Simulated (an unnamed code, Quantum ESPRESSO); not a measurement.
# LiBr (P6_3mc): phonons by linear response, part 4 of 4

Aim: the phonon dispersion of LiBr (P6_3mc), checked by a second program.

Quantum ESPRESSO 7.5; DFT LDA, scalar-relativistic, plane waves, PseudoDojo norm-conserving pseudopotentials.

So far. Step 14 (Modes along a direction of q (1 1 1)): The field moves 2 modes; the highest of them now lies at 397 cm⁻¹, where the highest that moved away lay at 323.

**16. The same in the unnamed code**

A second program on the same cell, potentials, cutoff and meshes tests the implementation of the phonon response, not its convergence. Its field response is summed in its own way. Its k mesh is centred on Γ.

This step: DFT LDA, scalar-relativistic, plane waves, PseudoDojo norm-conserving pseudopotentials (unnamed code).

File input.yaml:

```yaml
crystal:
  lattice:
    - [4.0424424581, 0.0, 0.0]
    - [-2.0212212291, 3.5008578621, 0.0]
    - [0.0, 0.0, 6.4801984971]
  atoms:
    - { symbol: Li, position: [0.6666666667, 0.3333333333, 0.8777211502] }
    - { symbol: Li, position: [0.3333333333, 0.6666666667, 0.3777211502] }
    - { symbol: Br, position: [0.6666666667, 0.3333333333, 0.4972768498] }
    - { symbol: Br, position: [0.3333333333, 0.6666666667, 0.9972768498] }
kpoints:
  mp_grid: { grid: [6, 6, 4] }
hamiltonian:
  xc: lda
  pseudopotentials: { kind: nc, accuracy: standard }
scf:
  occupations: { method: fixed }
output:
  eigenvalues: true
basis:
  ecutwfc: 897.976
phonons:
  method: dfpt
  dielectric: true
  rigid_motions: translations
  qmesh: [2, 2, 1]
  temperatures: { t_max: 1000, t_step: 50 }
  qpath:
    path:
      - [[0.0, 0.0, 0.0], [0.5, 0.0, 0.0], [0.33333333, 0.33333333, 0.0], [0.0, 0.0, 0.0], [0.0, 0.0, 0.5], [0.5, 0.0, 0.5], [0.33333333, 0.33333333, 0.5], [0.0, 0.0, 0.5]]
      - [[0.5, 0.0, 0.5], [0.5, 0.0, 0.0]]
      - [[0.33333333, 0.33333333, 0.5], [0.33333333, 0.33333333, 0.0]]
    npoints: 12
```

On the command line:

```
dft run input.yaml --threads 4 --pin off --max-ram 8192MiB --backend cpu --events-out ev --progress --plain --runs-dir out
```

The log of the run:

```text
Warning: basis.ecutwfc = 897.976 eV is below the records' recommended 1006.821291 eV, and the density's cutoff is lower with it unless basis.ecutrho_ratio is high enough to keep the records' density cutoff: compare with a run at a higher cutoff
Warning: phonons: the dynamical matrix that this run interpolates holds no multipole term above the dipole-dipole one, and a site of this crystal is no centre of inversion, so its interpolated transverse optical and acoustic branches and sound speeds can stay off near Gamma, and the density of states and the thermodynamics with them. What a run solves at a wave vector of phonons.qpoints, Gamma apart, where the deck admits one, is free of this, and under fd what a larger phonons.supercell samples
Engine: dft, aarch64-unknown-linux-gnu
Pseudopotentials: kind: nc
Pseudopotential: Li, nc, valence charge 3, recommended cutoff 1006.821291 eV (normal), Li.nc.paw (PseudoDojo's, or run here from an input of PseudoDojo's; its table is named by hamiltonian.pseudopotentials.accuracy)
Pseudopotential: Br, nc, valence charge 7, recommended cutoff 598.650497 eV (normal), Br.nc.paw (PseudoDojo's, or run here from an input of PseudoDojo's; its table is named by hamiltonian.pseudopotentials.accuracy)
Functional definition: SPW92
  exchange = slater_x
  correlation = pw_c
Crystal: 4 atoms, lattice volume = 91.708 Å³
Basis set: ecut = 897.976 eV, 5599 PW (Γ), exchange–correlation on 80×80×128 points (8 copies of the dense FFT grid, shifted against one another)
Bands: 14, of which v1, the nominal top of the filled ones, is band 10 counted from 1 (9 counted from 0)
Symmetry: 12 space group operations
k-points: 47 of 144 (irreducible under 2 space group operations, time reversal used)
Non-local potential: Li, projectors of the file, l = 0: 2, l = 1: 2
Non-local potential: Br, projectors of the file, l = 0: 2, l = 1: 2, l = 2: 2
Initial density: superposition of atomic densities (chi_scale 0.1, normalization cell, long waves kept (reshape's long-wave potential 0.00 eV rms))
Initial wavefunctions: pseudopotential atomic-orbital guess
Functional: x = slater, c = lda
SCF iter   1: F=—  HF=-1252.860275 eV  |F-HF|=—  |Δ(HF+E_count)|=         —  Δρ=3.08e-2  dr2=7.20e-1  ethr=3.10e-3  ⟨swp⟩=5.0  Hψ=3363  notcnv=0  defer=93
preconditioner: auto → Resta (q_TF=auto, 2.117 Å⁻¹)  ε∞=2.8  [insulator: Δε(μ)=4.767 eV  Ē_g=11.577 eV  n_scr=22 (ndim 8)  ℏωp=15.5 eV  f_vac=0.000  ε∞_Penn≈2.8]
SCF iter   2: F=—  HF=-1252.582414 eV  |F-HF|=—  |Δ(HF+E_count)|=   2.78e-1  Δρ=1.51e-2  dr2=2.37e-1  ethr=3.10e-3  ⟨swp⟩=1.9  Hψ=1105  notcnv=0  defer=91
SCF iter   3: F=—  HF=-1252.465435 eV  |F-HF|=—  |Δ(HF+E_count)|=   1.17e-1  Δρ=2.69e-3  dr2=3.45e-3  ethr=1.19e-3  ⟨swp⟩=2.7  Hψ=1272  notcnv=0  defer=93
SCF iter   4: F=—  HF=-1252.466027 eV  |F-HF|=—  |Δ(HF+E_count)|=   5.92e-4  Δρ=3.05e-4  dr2=1.21e-4  ethr=1.72e-5  ⟨swp⟩=2.0  Hψ=753  notcnv=0  defer=93
SCF iter   5: F=—  HF=-1252.466065 eV  |F-HF|=—  |Δ(HF+E_count)|=   3.77e-5  Δρ=4.75e-5  dr2=2.27e-6  ethr=6.03e-7  ⟨swp⟩=2.5  Hψ=1152  notcnv=0  defer=93
SCF iter   6: F=—  HF=-1252.466115 eV  |F-HF|=—  |Δ(HF+E_count)|=   4.96e-5  Δρ=8.79e-6  dr2=8.02e-8  ethr=1.13e-8  ⟨swp⟩=2.4  Hψ=985  notcnv=0  defer=81
SCF iter   7: F=—  HF=-1252.466115 eV  |F-HF|=—  |Δ(HF+E_count)|=   1.92e-8  Δρ=3.10e-6  dr2=8.52e-9  ethr=4.01e-10  ⟨swp⟩=2.0  Hψ=1023  notcnv=0  defer=81
SCF iter   8: F=—  HF=-1252.466115 eV  |F-HF|=—  |Δ(HF+E_count)|=   2.55e-9  Δρ=5.49e-7  dr2=2.09e-10  ethr=4.26e-11  ⟨swp⟩=2.0  Hψ=961  notcnv=0  defer=81
SCF iter   9: F=-1252.466115 eV  HF=-1252.466115 eV  |F-HF|=0.00e0  |Δ(HF+E_count)|=  3.41e-11  Δρ=6.96e-8  dr2=3.29e-12  ethr=1.00e-12  ⟨swp⟩=10.2  Hψ=4860  notcnv=0
SCF 1 converged in 9 iterations: F = -1252.466115 eV  dr2 = 3.29e-12
DFPT response loops at Γ: preconditioner auto → none (the input reference at scf.mixing.eps_inf says where Resta's filter doesn't serve); β = 0.50; Broyden in place of MSR1
── the response to a field inside a basis, on 6×6×4 k-points: an SCF that follows is theirs, and a resumed run solves both again ──
Bands: 11, of which v1, the nominal top of the filled ones, is band 10 counted from 1 (9 counted from 0)
k-points: 24 of 144 (irreducible under 4 space group operations, time reversal used)
Initial density: handed on by an earlier stage of this run
Initial wavefunctions: pseudopotential atomic-orbital guess (no wavefunctions were taken with the density)
Eigensolver: Dense (24 Hₖ)
SCF iter   1: F=—  HF=-1252.466144 eV  |F-HF|=—  |Δ(HF+E_count)|=         —  Δρ=2.19e-4  dr2=4.06e-6  ethr=1.00e-1
preconditioner: auto → Resta (q_TF=auto, 2.117 Å⁻¹)  ε∞=3.2  [insulator: Δε(μ)=5.252 eV  Ē_g=10.411 eV  n_scr=22 (ndim 8)  ℏωp=15.5 eV  f_vac=0.019  ε∞_Penn≈3.2]
SCF iter   2: F=—  HF=-1252.466143 eV  |F-HF|=—  |Δ(HF+E_count)|=   2.50e-7  Δρ=1.05e-4  dr2=9.20e-7  ethr=2.03e-8
SCF iter   3: F=-1252.466143 eV  HF=-1252.466143 eV  |F-HF|=2.02e-9  |Δ(HF+E_count)|=   4.19e-8  Δρ=2.40e-6  dr2=2.29e-9  ethr=4.60e-9
SCF 1 converged in 3 iterations: F = -1252.466143 eV  dr2 = 2.29e-9
DFPT response loops at Γ: mixed as the last ones told, above
NSCF: frozen V_eff on 21 k-points
NSCF: frozen V_eff on 94 k-points
DFPT response loops at q = (0, -0.5, 0) (fractional): mixed as the last ones told, above
SCF converged after 9 iterations
Free energy (F): -1252.466115 eV
Harris-Foulkes:  -1252.466115 eV  (|F-HF|=0.00e0)
Internal energy: -1252.466115 eV  (E = F + TS)
E sigma→0 (E₀):  -1252.466115 eV
Fermi energy:    0.606268 eV
--- Per-component energies (eV) ---
  E_band       = -223.690387
  E_kinetic    = 520.343948
  E_local      = -741.985888  (includes V_loc(G=0)·N_el)
  E_nonlocal   = -118.684033
  E_hartree    = 216.310086
  E_xc         = -370.119740
  E_vxc        = -315.984561  (∫ρ·V_xc dr)
  E_ewald      = -758.330488
  E_smearing   = -0.000000  (= −TS)
  E_closure    = 0.000000  (closes the sum)
  Σ components = -1252.466115   (vs F -1252.466115, Δ=0.00e0)
--- Band table (eV; the first three rows and the last of 47) ---
  k-point 0: bands = [... 6 lower, 0.1026, 0.5228, 0.5228, 0.6063, 5.4296, 7.4285, 9.0470, 9.0470]
  k-point 1: bands = [... 6 lower, 0.1610, 0.1610, 0.4581, 0.4581, 5.9320, 7.3075, 9.0758, 9.0758]
  k-point 2: bands = [... 6 lower, 0.3064, 0.3064, 0.3064, 0.3064, 6.8097, 6.8097, 9.3106, 9.3106]
  k-point 46: bands = [... 6 lower, -0.8175, -0.4682, -0.2748, 0.0683, 7.1457, 7.7647, 8.6463, 9.4004]
--- Phonons (Γ-DFPT): 4 representative perturbations + reference, on 47 of 144 k-points (Σ response iterations 16) ---
  k mesh reduced under 2 symmetry operations, with k and −k counted as one. Each operation leaves every solved perturbation unchanged. A smaller set is not considered because the run solves the response to a homogeneous field
  ASR residual: 7.137e-5 → 0.000e0 eV/Å²; symmetrization residual: 9.011e-7 eV/Å²
  ASR residual per site (eV/Å²): 3.29e-5 3.29e-5 7.14e-5 7.14e-5
  Γ frequencies (cm⁻¹): 0.00 0.00 0.00 42.00 42.00 116.00 307.49 320.31 320.31 323.38 323.38 359.40
  ε∞ (high-frequency dielectric tensor):
        2.939679     0.000000     0.000000
        0.000000     2.939679     0.000000
        0.000000     0.000000     2.985877
  ε⁰ (static dielectric tensor: ions relaxed, cell fixed):
        4.503201    -0.000000    -0.000000
       -0.000000     4.503201    -0.000000
       -0.000000    -0.000000     4.810377
  ε⁰ − ε∞ (ionic part):
        1.563522    -0.000000    -0.000000
       -0.000000     1.563522    -0.000000
       -0.000000    -0.000000     1.824499
  softest optical mode at Γ: 42.00 cm⁻¹; the repairs (sum rule, projections) moved no ω² at Γ by more than (1.31 cm⁻¹)²
  Born effective charges Z* (e; rows j = field, columns β = displacement):
    site 0:
         0.98636   -0.00000   -0.00000
        -0.00000    0.98636    0.00000
        -0.00000    0.00000    1.01316
    site 1:
         0.98636   -0.00000    0.00000
        -0.00000    0.98636    0.00000
         0.00000    0.00000    1.01316
    site 2:
        -0.98636    0.00000    0.00000
        -0.00000   -0.98636   -0.00000
         0.00000    0.00000   -1.01316
    site 3:
        -0.98636   -0.00000   -0.00000
         0.00000   -0.98636   -0.00000
        -0.00000   -0.00000   -1.01316
  Z* charge neutrality: 9.088e-4 e pre-enforcement
  solved inside a basis spanned on kpoints, on 6×6×4 k-points, its susceptibility summed on 10×10×6: ε∞ is read to err by 6.1e-3, Z* by 7.7e-3 e (field_mesh: kpoints solves on kpoints); Z* is corrected for what the basis lacks
  optical modes at Γ without the LO–TO term, one row a degenerate level:
      ω (cm⁻¹)  modes    IR ((D/Å)²/amu)
         42.00      2             0.0000
        116.00      1             0.0000
        307.49      1             7.4176
        320.31      2             0.0000
        323.38      2            14.0605
        359.40      1             0.0000
  optical modes at Γ + LO–TO along q̂ = [1.0000, 0.0000, 0.0000]:
      ω (cm⁻¹)  modes    IR ((D/Å)²/amu)
         42.00      2             0.0000
        116.00      1             0.0000
        307.49      1             7.4176
        320.31      2             0.0000
        323.38      1             7.0303
        359.40      1             0.0000
        400.24      1             7.0303
  optical modes at Γ + LO–TO along q̂ = [0.0000, 1.0000, 0.0000]:
      ω (cm⁻¹)  modes    IR ((D/Å)²/amu)
         42.00      2             0.0000
        116.00      1             0.0000
        307.49      1             7.4176
        320.31      2             0.0000
        323.38      1             7.0303
        359.40      1             0.0000
        400.24      1             7.0303
  optical modes at Γ + LO–TO along q̂ = [0.0000, 0.0000, 1.0000]:
      ω (cm⁻¹)  modes    IR ((D/Å)²/amu)
         42.00      2             0.0000
        116.00      1             0.0000
        320.31      2             0.0000
        323.38      2            14.0605
        359.40      1             0.0000
        390.29      1             7.4176
--- Phonons (arbitrary-q DFPT): 2 irreducible q on the 2×2×1 mesh ---
  q = [0.0000, 0.0000, 0.0000] (star 1, of the zone-centre solve; hermiticity 3.55e-7, symmetrization 1.57e-7): -0.00 0.00 0.00 42.00 42.00 116.00 307.49 320.31 320.31 323.38 323.38 359.40
  q = [0.0000, -0.5000, 0.0000] (star 3, 6 solved perturbations on 47 of 144 k-point pairs; hermiticity 4.40e-6, symmetrization 2.05e-6): 37.44 59.46 59.55 80.17 102.25 113.92 311.07 312.95 317.01 321.34 370.38 374.47
  sum rule: each row above includes the acoustic sum rule's correction from the zone centre's row sums; it moved no ω² by more than (1.14 cm⁻¹)²
  mesh force constants: q→R imaginary residual 1.47e-17; ASR residual 7.137e-5 → 0.000e0 eV/Å²; symmetrization residual 2.220e-15 eV/Å²
  interpolated dispersion: 112 rows × 12 modes
  density of states and harmonic sums: on the 18×18×10 q-mesh, interpolated from the force constants of a 2×2×1 supercell (with the dipole–dipole term)
  largest difference from the sums on the solved wave vectors: F 1.91e-1 eV, S 2.56e-4 and C_V 6.43e-5 eV/K
  zero-point energy: 0.150451 eV/cell   skipped modes (ω ≤ 0): 3   left out of the sums: 7.72e-5 of the cell's modes: C_V's classical limit lies that fraction below 3 k_B per atom; for a crystal, a wire or a layer, F and S can be off by more, and a phonons.interpolated_qmesh denser along its periods is the remedy for the sampling
```

It took 50 s on 4 threads of Arm Neoverse V2, shared host; peak memory 1.1 GiB; 3.2 min of CPU time.

Read from the output:

```yaml
sum_rule_residual_before_enforcement: 7.14e-5 eV/Å²
miss_of_the_charge_sum_rule: 9.09e-4 e
estimated_error_of_the_dielectric_tensor: 0.006078
estimated_error_of_the_born_charges: 0.007683 e
lowest_frequency_on_the_path: 0 cm⁻¹
share_of_modes_beyond_3i_cm_minus1_on_the_dense_interpolated_mesh: 0
lowest_optical_zone_centre_mode: 42 cm⁻¹
mean_high_frequency_dielectric_constant: 2.955
largest_born_charge_in_size_third_of_the_trace: 0.9953 e
mean_static_dielectric_constant: 4.606
highest_mode_moved_by_the_lo_to_term: 400.2 cm⁻¹
lowest_mode_on_the_q_mesh_acoustic_ones_at_the_zone_centre_apart: 37.44 cm⁻¹
```

Transverse modes. Lines of the infrared spectrum (strongest = 100):

| position (cm⁻¹) | label | IR intensity ((D/Å)²/amu), degenerate modes summed, relative |
| --- | --- | --- |
| 42 | E2 | 0.0 |
| 116 | B1 | 0.0 |
| 308 | A1 | 53 |
| 320 | E2 | 0.0 |
| 323 | E1 | 100 |
| 359 | B1 | 0.0 |

**17. The two compared: QE PseudoDojo and the unnamed code, PseudoDojo**

Numbers from this step:

* root-mean-square difference: 0.01 cm⁻¹
* largest difference: 0.03 cm⁻¹
* root-mean-square difference on the path: 37.5 cm⁻¹
* largest difference on the path: 170.9 cm⁻¹

The two runs side by side. Further quantities:

| quantity | QE PseudoDojo | unnamed code, PseudoDojo |
| --- | --- | --- |
| mean ε∞ | 2.961 | 2.955 |
| largest Born charge in size (e; the first before, the second after the charge sum rule) | 0.998 | 0.995 |

At the solved wavevectors the largest difference (acoustic modes at Γ apart) is 0.008 % of the highest mode (on the interpolated path 46 %).

**18. Summary of results**

```json
{"space group after relaxation": "P6_3mc", "volume per atom": "22.9 Å³", "gap on the k-mesh": "4.82 eV", "highest optical zone-centre mode (no LO-TO term)": "359.4 cm⁻¹", "lowest optical zone-centre mode": "42.0 cm⁻¹", "highest mode moved by the LO-TO term": "400.3 cm⁻¹", "mean high-frequency dielectric constant": "2.96", "largest Born charge in size (third of the trace)": "0.998 e", "mean static dielectric constant": "4.62", "q mesh": "2×2×1", "lowest mode on the q mesh (acoustic ones at the zone centre apart)": "37.5 cm⁻¹", "imaginary modes on the q mesh": "none", "largest difference from the unnamed code, PseudoDojo": "0.03 cm⁻¹"}
```

LiBr (P6_3mc) is dynamically stable on the 2×2×1 mesh; its spectrum reaches 411 cm⁻¹. At the LDA level the optical modes of LiBr (P6_3mc) at the zone centre (no LO-TO term) run from 42 to 359 cm⁻¹. Along the directions run, the highest mode that the macroscopic field moves lies at 400 cm⁻¹. Lattice motion raises the mean dielectric constant from 2.961 to 4.617. The imaginary part of the path lies between the solved wavevectors, so it may come from the interpolation. The Born charge of Li is 0.996 e against a formal charge of +1, close to the ionic value. Of the 9 optical modes, 4 are Raman active alone, 2 are silent and 3 are both infrared and Raman active. QE PseudoDojo and the unnamed code, PseudoDojo agree to 0.03 cm⁻¹ (0.008 % of the highest mode compared) on all solved modes but the acoustic ones at Γ, without the LO-TO term. Their interpolated bands part by up to 171 cm⁻¹. These are harmonic frequencies at zero temperature: anharmonic shifts and linewidths and thermal expansion are left out. The relaxation ran at 66 Ry, under the 74 Ry recommended for these files; the stress of so short a basis can leave the cell about one per cent too small. The unnamed code warns that the cutoff lies 11 % under the one recommended for these files; agreement at one cutoff is not convergence. The q mesh stands for a supercell only 6.5 Å across, so branches between the solved wavevectors are rough. The structure comes from a database and need not be the phase that is stable at ambient conditions.

[Host names and launcher messages were left out of these logs when they were recorded.]

[Logs are printed without paths, hosts, clocks, repeated set-up lines and the standing remarks that a program may print on its own settings, such as how far it seeks lower states.]

[Hosts, paths, dates, database ids (printed as entryN), source tags and the programs' standing remarks are cut or masked in the printed files.]
